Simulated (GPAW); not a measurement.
# Cost against accuracy in the optics of AlN

Settings are changed, step by step, from a base run on AlN. The cell comes from an older database entry, whose edges can differ from later determinations, mostly by under a per cent.

Method: DFT, LDA, plane-wave PAW (GPAW data sets), scalar-relativistic, RPA, optical limit, in GPAW 26.7.0.

The database entry behind the starting cell differs from later determinations by our own check (inner coordinate u about 0.002 short), so it need not match the best structure at ambient conditions.

### 1. Starting point

It takes space group P6_3mc (No. 186, hexagonal). The conventional cell has a = 3.113 Å, b = 3.113 Å, c = 4.981 Å, α = 90.00°, β = 90.00°, γ = 120.00°. Nearest to Al lie 4 N at 1.89 Å. Nearest to N lie 4 Al at 1.89 Å. Farther neighbours and most contacts between anions are not listed.

Coordinates:

```cif
data_structure
_symmetry_space_group_name_H-M 'P6_3mc'
_symmetry_Int_Tables_number 186
_cell_length_a 3.1130
_cell_length_b 3.1130
_cell_length_c 4.9810
_cell_angle_alpha 90.000
_cell_angle_beta 90.000
_cell_angle_gamma 120.000
_cell_volume 41.80
loop_
_atom_site_label
_atom_site_type_symbol
_atom_site_symmetry_multiplicity
_atom_site_Wyckoff_symbol
_atom_site_fract_x
_atom_site_fract_y
_atom_site_fract_z
_atom_site_occupancy
Al1 Al 2 b 0.66667 0.33333 0.50000 1
N1 N 2 b 0.66667 0.33333 0.88000 1
```

### 2. Ground state

First the ground state: is it a metal or has it a gap?

This step: DFT, LDA, plane-wave PAW (GPAW data sets), scalar-relativistic, ground state (GPAW 26.7.0).

File gs.py:

```python
from ase import Atoms
from ase.dft.bandgap import bandgap
from gpaw import GPAW, PW, FermiDirac

atoms = Atoms(['Al', 'Al', 'N', 'N'],
              cell=[[3.113000000011, 0.000000000000, 0.000000000000],
                    [-1.556500000006, 2.695937081990, 0.000000000000],
                    [0.000000000000, 0.000000000000, 4.981000000000]],
              scaled_positions=[[0.666666666667, 0.333333333333, 0.500000000000],
                                [0.333333333333, 0.666666666667, 0.000000000000],
                                [0.666666666667, 0.333333333333, 0.880000000000],
                                [0.333333333333, 0.666666666667, 0.380000000000]],
              pbc=[True, True, True])
atoms.calc = GPAW(mode=PW(500), xc='LDA', kpts={'size': (9, 9, 5), 'gamma': True},
                  occupations=FermiDirac(0.05), maxiter=150, txt='gs.txt')
print('energy (eV)', atoms.get_potential_energy())
print('Fermi level (eV)', atoms.calc.get_fermi_level())
print('valence electrons', atoms.calc.get_number_of_electrons())
print('gap (eV)', bandgap(atoms.calc, output=None)[0])
print('direct gap (eV)', bandgap(atoms.calc, direct=True, output=None)[0])
atoms.calc.write('gs.gpw')
```

Launch:

```console
$ OMP_NUM_THREADS=1 python gs.py
```

Numbers of over 12 decimals in the logs are rounded to 6 here.

What it wrote:

```text
__  _  _
 | _ |_)|_||  |
 |__||  | ||/\| - 26.7.0

Versions:
  Python: 3.12.14
  ASE:    3.29.0
  Numpy:  2.5.5
  Scipy:  1.18.1
  Libxc:  7.0.0

Input parameters:
  mode=PW(ecut=500.0),
  kpts=MonkhorstPack(size=(9, 9, 5), gamma=True),
  maxiter=150,
  occupations=Occupations(name='fermi-dirac', width=0.05, fixmagmom=False),
  xc=XC(name='LDA')

Diagonalizing LCAO Hamiltonian
Converting LCAO to pw mode

           N

[...]
|          1 |        -7.040 |     2.000 |
|          2 |        -0.178 |     2.000 |
[...]
|         12 |        16.829 |     0.000 |
|         13 |        18.793 |     0.000 |

Gap: 4.179 eV
Transition (v -> c):
  (s=0, k=0, n=7, [0.00, 0.00, 0.00]) -> (s=0, k=0, n=8, [0.00, 0.00, 0.00])
No difference between direct/indirect transitions

--- standard output ---
energy (eV) -31.586398
Fermi level (eV) 6.782405
valence electrons 16.0
gap (eV) 4.179112
direct gap (eV) 4.179112
[key lines of the parts left out:]
Converged in 8 steps
Free energy:     -31.586398
dipole moment: (-0.000008, 0.000004, -6.825044)  # |e|*Ang
```

The job ended after 15 s (1 thread of Arm Neoverse V1, shared host; peak memory 0.16 GiB).

This step gave:

```
energy                 : -31.59 eV
Fermi energy           : 6.782 eV
gap on the k-mesh      : 4.179 eV
direct gap on the mesh : 4.179 eV
electrons              : 16
```

There is a gap, 4.18 eV on this mesh (points off the mesh can give less), so no carriers' term is needed.

### 3. Bands for the response

At the fixed density, many empty bands are solved on the mesh of the response, since the spectrum sums over them.

This step: DFT, LDA, plane-wave PAW (GPAW data sets), scalar-relativistic, bands at fixed density (GPAW 26.7.0).

File nscf.py:

```python
from ase.dft.bandgap import bandgap
from gpaw import GPAW, FermiDirac

calc = GPAW('gs.gpw').fixed_density(kpts={'size': (12, 12, 6), 'gamma': True}, nbands=36, convergence={'bands': 30},
                                    occupations=FermiDirac(0.001), txt='nscf.txt')
print('gap (eV)', bandgap(calc, output=None)[0])
print('direct gap (eV)', bandgap(calc, direct=True, output=None)[0])
print('top band over the Fermi level (eV)', min(calc.get_eigenvalues(kpt=k)[29] for k in range(len(calc.get_ibz_k_points()))) - calc.get_fermi_level())
calc.write('full.gpw', mode='all')
```

Launch:

```console
$ OMP_NUM_THREADS=1 python nscf.py
```

What it wrote:

```text
Diagonalizing LCAO Hamiltonian
Converting LCAO to pw mode
convergence criteria:
- Maximum integral of absolute [eigenst]ate change: 4e-08 eV^2 / valence electron
maximum number of iterations: 150

SCF iterations
|iter     |      energy | eigst |  dens |
|iter:   1||             | +3.05 |       |
|iter:   2||             | +1.46 |       |
|iter:   3||             | +0.11 |       |
[...]
|iter:   9||             | -6.35 |       |
|iter:  10||             | -7.05 |       |
|iter:  11||             | -7.60c|       |
SCF steps: 11
  __  _  _
 | _ |_)|_||  |
 |__||  | ||/\| - 26.7.0

Versions:
  Python: 3.12.14
  ASE:    3.29.0
  Numpy:  2.5.5
  Scipy:  1.18.1
  Libxc:  7.0.0

Input parameters:
  mode=PW(ecut=500.0),
  convergence={'bands': 30},
  gpts=array([18, 18, 27]),
  kpts=MonkhorstPack(size=(12, 12, 6), gamma=True),
  maxiter=150,
  nbands=36,
  occupations=Occupations(name='fermi-dirac', width=0.001, fixmagmom=False),
  parallel={},
  xc=XC(name='LDA')

--- standard output ---
gap (eV) 4.179112
direct gap (eV) 4.179112
top band over the Fermi level (eV) 27.403787
```

The job ended after 87 s (1 thread; peak memory 0.24 GiB).

### 4. Dielectric function, RPA

Transitions between filled and empty bands, summed over the zone, give the optical response, so mesh, band count and broadening shape it.

The induced potential is part of this response.

This step: DFT, LDA, plane-wave PAW (GPAW data sets), scalar-relativistic, RPA, optical limit (GPAW 26.7.0).

File df.py:

```python
from gpaw.response.df import DielectricFunction

df = DielectricFunction('full.gpw', frequencies={'type': 'nonlinear', 'domega0': 0.03, 'omega2': 8},
                        ecut=80,
                        eta=0.15,
                        nbands=30,
                        txt='df.txt')
for direction in ['x', 'z']:
    df.get_dielectric_function(xc='RPA', direction=direction, filename=f'df_{direction}.csv')
```

Launch:

```console
$ OMP_NUM_THREADS=1 python df.py
```

What it wrote:

```text
Using integrator: PointIntegrator
NonLinearFrequencyDescriptor(from 0.000 to 47.253 eV, 458 points)
Nonperiodic BCs:  [False False False]
Using integrator: PointIntegrator
NonLinearFrequencyDescriptor(from 0.000 to 47.253 eV, 458 points)
Nonperiodic BCs:  [False False False]

Calculating chi0 body with:
    Ground state adapter containing:
    Number of spins: 1
    Number of kpoints: 864
    Number of irreducible kpoints: 100
    Number of completely occupied states: 8
    Number of partially occupied states: 8

    Linear response parametrization:
    q_c: [0.0, 0.0, 0.0]
[...]
Calculating chi0 optical extensions with:
    Ground state adapter containing:
    Number of spins: 1
    Number of kpoints: 864
    Number of irreducible kpoints: 100
    Number of completely occupied states: 8
    Number of partially occupied states: 8

    Linear response parametrization:
    Number of frequency points: 458
    Planewave cutoff: 80.0
    Number of bands: 30
    Number of planewaves: 67
    Broadening (eta): 0.15
Integrating chi0 head and wings.

Symmetries of q_c:
    Direct symmetries (Uq -> q): 6
    Indirect symmetries (TUq -> q): 6
In total 12 allowed symmetries.

100 groups of equivalent kpoints. 88.425926% reduction.

Integral kind: spectral function wings
```

Elapsed: 13 s, on 1 thread; peak memory 0.31 GiB.

Read-outs, printed or worked out from the files:

- electronic dielectric constant ε∞, mean over x, y and z (by symmetry where fewer were run): 4.373
- main peak of Im epsilon, first axis: 7.823 eV

The Im ε has structure finer than the step of the table below, so its rows give means over 0.5 eV, whole bins alone (the curve runs from 0 to 15.0 eV). Peaks (eV: height): E ∥ x 7.85: 8.38, 8.45: 7.03, 12.42: 4.63; E ∥ z 6.87: 8.75, 9.35: 5.94, 12.10: 4.92.

Values under the direct gap are tails of Lorentzian lines. The Im ε by photon energy; means over each step:

```
photon energy (eV)    E ∥ x    E ∥ z
               0.5  0.00701  0.00801
               1.0   0.0144   0.0165
               1.5   0.0228   0.0262
               2.0   0.0328   0.0380
               2.5   0.0456   0.0534
               3.0   0.0635   0.0759
               3.5   0.0928    0.117
               4.0    0.173    0.273
               4.5    0.442    0.707
               5.0    0.987    0.843
               5.5     1.30     1.75
               6.0     2.58     3.97
               6.5     4.38     7.01
               7.0     6.00     8.38
               7.5     7.27     6.90
               8.0     7.20     4.86
               8.5     6.39     3.65
               9.0     4.71     3.90
               9.5     4.13     5.44
              10.0     3.91     4.87
              10.5     4.05     4.21
              11.0     3.79     3.20
              11.5     3.90     4.20
              12.0     4.10     4.78
              12.5     4.36     4.13
              13.0     4.11     4.06
              13.5     3.48     3.06
              14.0     3.09     2.64
              14.5     3.01     2.51
```

### 5. Local-field cutoff, 130 eV

Local fields come from the short-wavelength part of the response; the cutoff sets how many plane waves describe it.

File df.py:

```python
from gpaw.response.df import DielectricFunction

df = DielectricFunction('full.gpw', frequencies={'type': 'nonlinear', 'domega0': 0.03, 'omega2': 8},
                        ecut=130,
                        eta=0.15,
                        nbands=30,
                        txt='df.txt')
for direction in ['z']:
    df.get_dielectric_function(xc='RPA', direction=direction, filename=f'df_{direction}.csv')
```

Launch:

```console
$ OMP_NUM_THREADS=1 python df.py
```

What it wrote:

```text
Using integrator: PointIntegrator
NonLinearFrequencyDescriptor(from 0.000 to 47.253 eV, 458 points)
Nonperiodic BCs:  [False False False]
Using integrator: PointIntegrator
NonLinearFrequencyDescriptor(from 0.000 to 47.253 eV, 458 points)
Nonperiodic BCs:  [False False False]

Calculating chi0 body with:
    Ground state adapter containing:
    Number of spins: 1
    Number of kpoints: 864
    Number of irreducible kpoints: 100
    Number of completely occupied states: 8
    Number of partially occupied states: 8

    Linear response parametrization:
    q_c: [0.0, 0.0, 0.0]
[...]
Calculating chi0 optical extensions with:
    Ground state adapter containing:
    Number of spins: 1
    Number of kpoints: 864
    Number of irreducible kpoints: 100
    Number of completely occupied states: 8
    Number of partially occupied states: 8

    Linear response parametrization:
    Number of frequency points: 458
    Planewave cutoff: 130.0
    Number of bands: 30
    Number of planewaves: 135
    Broadening (eta): 0.15
Integrating chi0 head and wings.

Symmetries of q_c:
    Direct symmetries (Uq -> q): 6
    Indirect symmetries (TUq -> q): 6
In total 12 allowed symmetries.

100 groups of equivalent kpoints. 88.425926% reduction.

Integral kind: spectral function wings
```

It took 15 s on 1 thread; peak memory 0.6 GiB.

Read-outs, printed or worked out from the files:

- main peak of Im epsilon, E along z: 6.905 eV
- electronic dielectric constant ε∞ along z: 4.443

The Im ε has structure finer than the step of the table below, so its rows give means over 0.5 eV, whole bins alone (the curve runs from 0 to 15.0 eV). Peaks (eV: height): base run 6.87: 8.75, 9.35: 5.94, 12.10: 4.92; local-field cutoff, 130 eV 6.93: 8.55, 9.35: 5.91, 12.10: 4.87.

The runs together. Im ε against photon energy; means over each step:

```
photon energy (eV)  base run  local-field cutoff, 130 eV
               0.5   0.00801                     0.00778
               1.0    0.0165                      0.0161
               1.5    0.0262                      0.0254
               2.0    0.0380                      0.0368
               2.5    0.0534                      0.0517
               3.0    0.0759                      0.0732
               3.5     0.117                       0.112
               4.0     0.273                       0.260
               4.5     0.707                       0.666
               5.0     0.843                       0.785
               5.5      1.75                        1.62
               6.0      3.97                        3.71
               6.5      7.01                        6.61
               7.0      8.38                        8.26
               7.5      6.90                        6.92
               8.0      4.86                        4.88
               8.5      3.65                        3.64
               9.0      3.90                        3.86
               9.5      5.44                        5.45
              10.0      4.87                        4.97
              10.5      4.21                        4.32
              11.0      3.20                        3.22
              11.5      4.20                        4.18
              12.0      4.78                        4.74
              12.5      4.13                        4.13
              13.0      4.06                        4.08
              13.5      3.06                        3.08
              14.0      2.64                        2.64
              14.5      2.51                        2.51
```

ε∞ along z goes from 4.49 to 4.44 and the main peak along z goes from 6.87 to 6.90 eV, at about the same cost with the bands' step included (this step alone took 15 s, against 13 s). The two runs hold different numbers of directions, so their times don't compare closely.

### 6. Tetrahedron sum

Tetrahedron integration interpolates energies linearly between mesh points.

File df.py:

```python
from gpaw.response.df import DielectricFunction

df = DielectricFunction('full.gpw', frequencies={'type': 'nonlinear', 'domega0': 0.03, 'omega2': 8},
                        ecut=80,
                        eta=0.15,
                        nbands=30,
                        integrationmode='tetrahedron integration',
                        txt='df.txt')
for direction in ['x']:
    df.get_dielectric_function(xc='RPA', direction=direction, filename=f'df_{direction}.csv')
```

Launch:

```console
$ OMP_NUM_THREADS=1 python df.py
```

What it wrote:

```text
Using integrator: TetrahedronIntegrator
NonLinearFrequencyDescriptor(from 0.000 to 47.253 eV, 458 points)
Nonperiodic BCs:  [False False False]
Using integrator: TetrahedronIntegrator
NonLinearFrequencyDescriptor(from 0.000 to 47.253 eV, 458 points)
Nonperiodic BCs:  [False False False]

Calculating chi0 body with:
    Ground state adapter containing:
    Number of spins: 1
    Number of kpoints: 864
    Number of irreducible kpoints: 100
    Number of completely occupied states: 8
    Number of partially occupied states: 8

    Linear response parametrization:
[...]
100 groups of equivalent kpoints. 88.425926% reduction.

Calculating chi0 optical extensions with:
    Ground state adapter containing:
    Number of spins: 1
    Number of kpoints: 864
    Number of irreducible kpoints: 100
    Number of completely occupied states: 8
    Number of partially occupied states: 8

    Linear response parametrization:
    Number of frequency points: 458
    Planewave cutoff: 80.0
    Number of bands: 30
    Number of planewaves: 67
    Broadening (eta): 0.15
Integrating chi0 head and wings.

Symmetries of q_c:
    Direct symmetries (Uq -> q): 6
    Indirect symmetries (TUq -> q): 6
In total 12 allowed symmetries.

100 groups of equivalent kpoints. 88.425926% reduction.
```

The job ended after 14 s (1 thread; peak memory 0.31 GiB).

Read-outs, printed or worked out from the files:

| Item | Value |
| --- | --- |
| electronic dielectric constant ε∞ along x | 3.931 |
| main peak of Im epsilon, first axis | 7.547 eV |

The tetrahedron sum gives smoother curves; where it departs from the point sum, at least one of the two isn't converged on this mesh.

(Part 1 of 2 ends here.)

[Machine, clock and banner lines and Python warnings are left out of the logs.]

[Logs are printed without paths, hosts, clocks, repeated set-up lines and the standing remarks that a program may print on its own settings, such as how far it seeks lower states.]

[Hosts, paths, dates, database ids (printed as entryN), source tags and the programs' standing remarks are cut or masked in the printed files.]
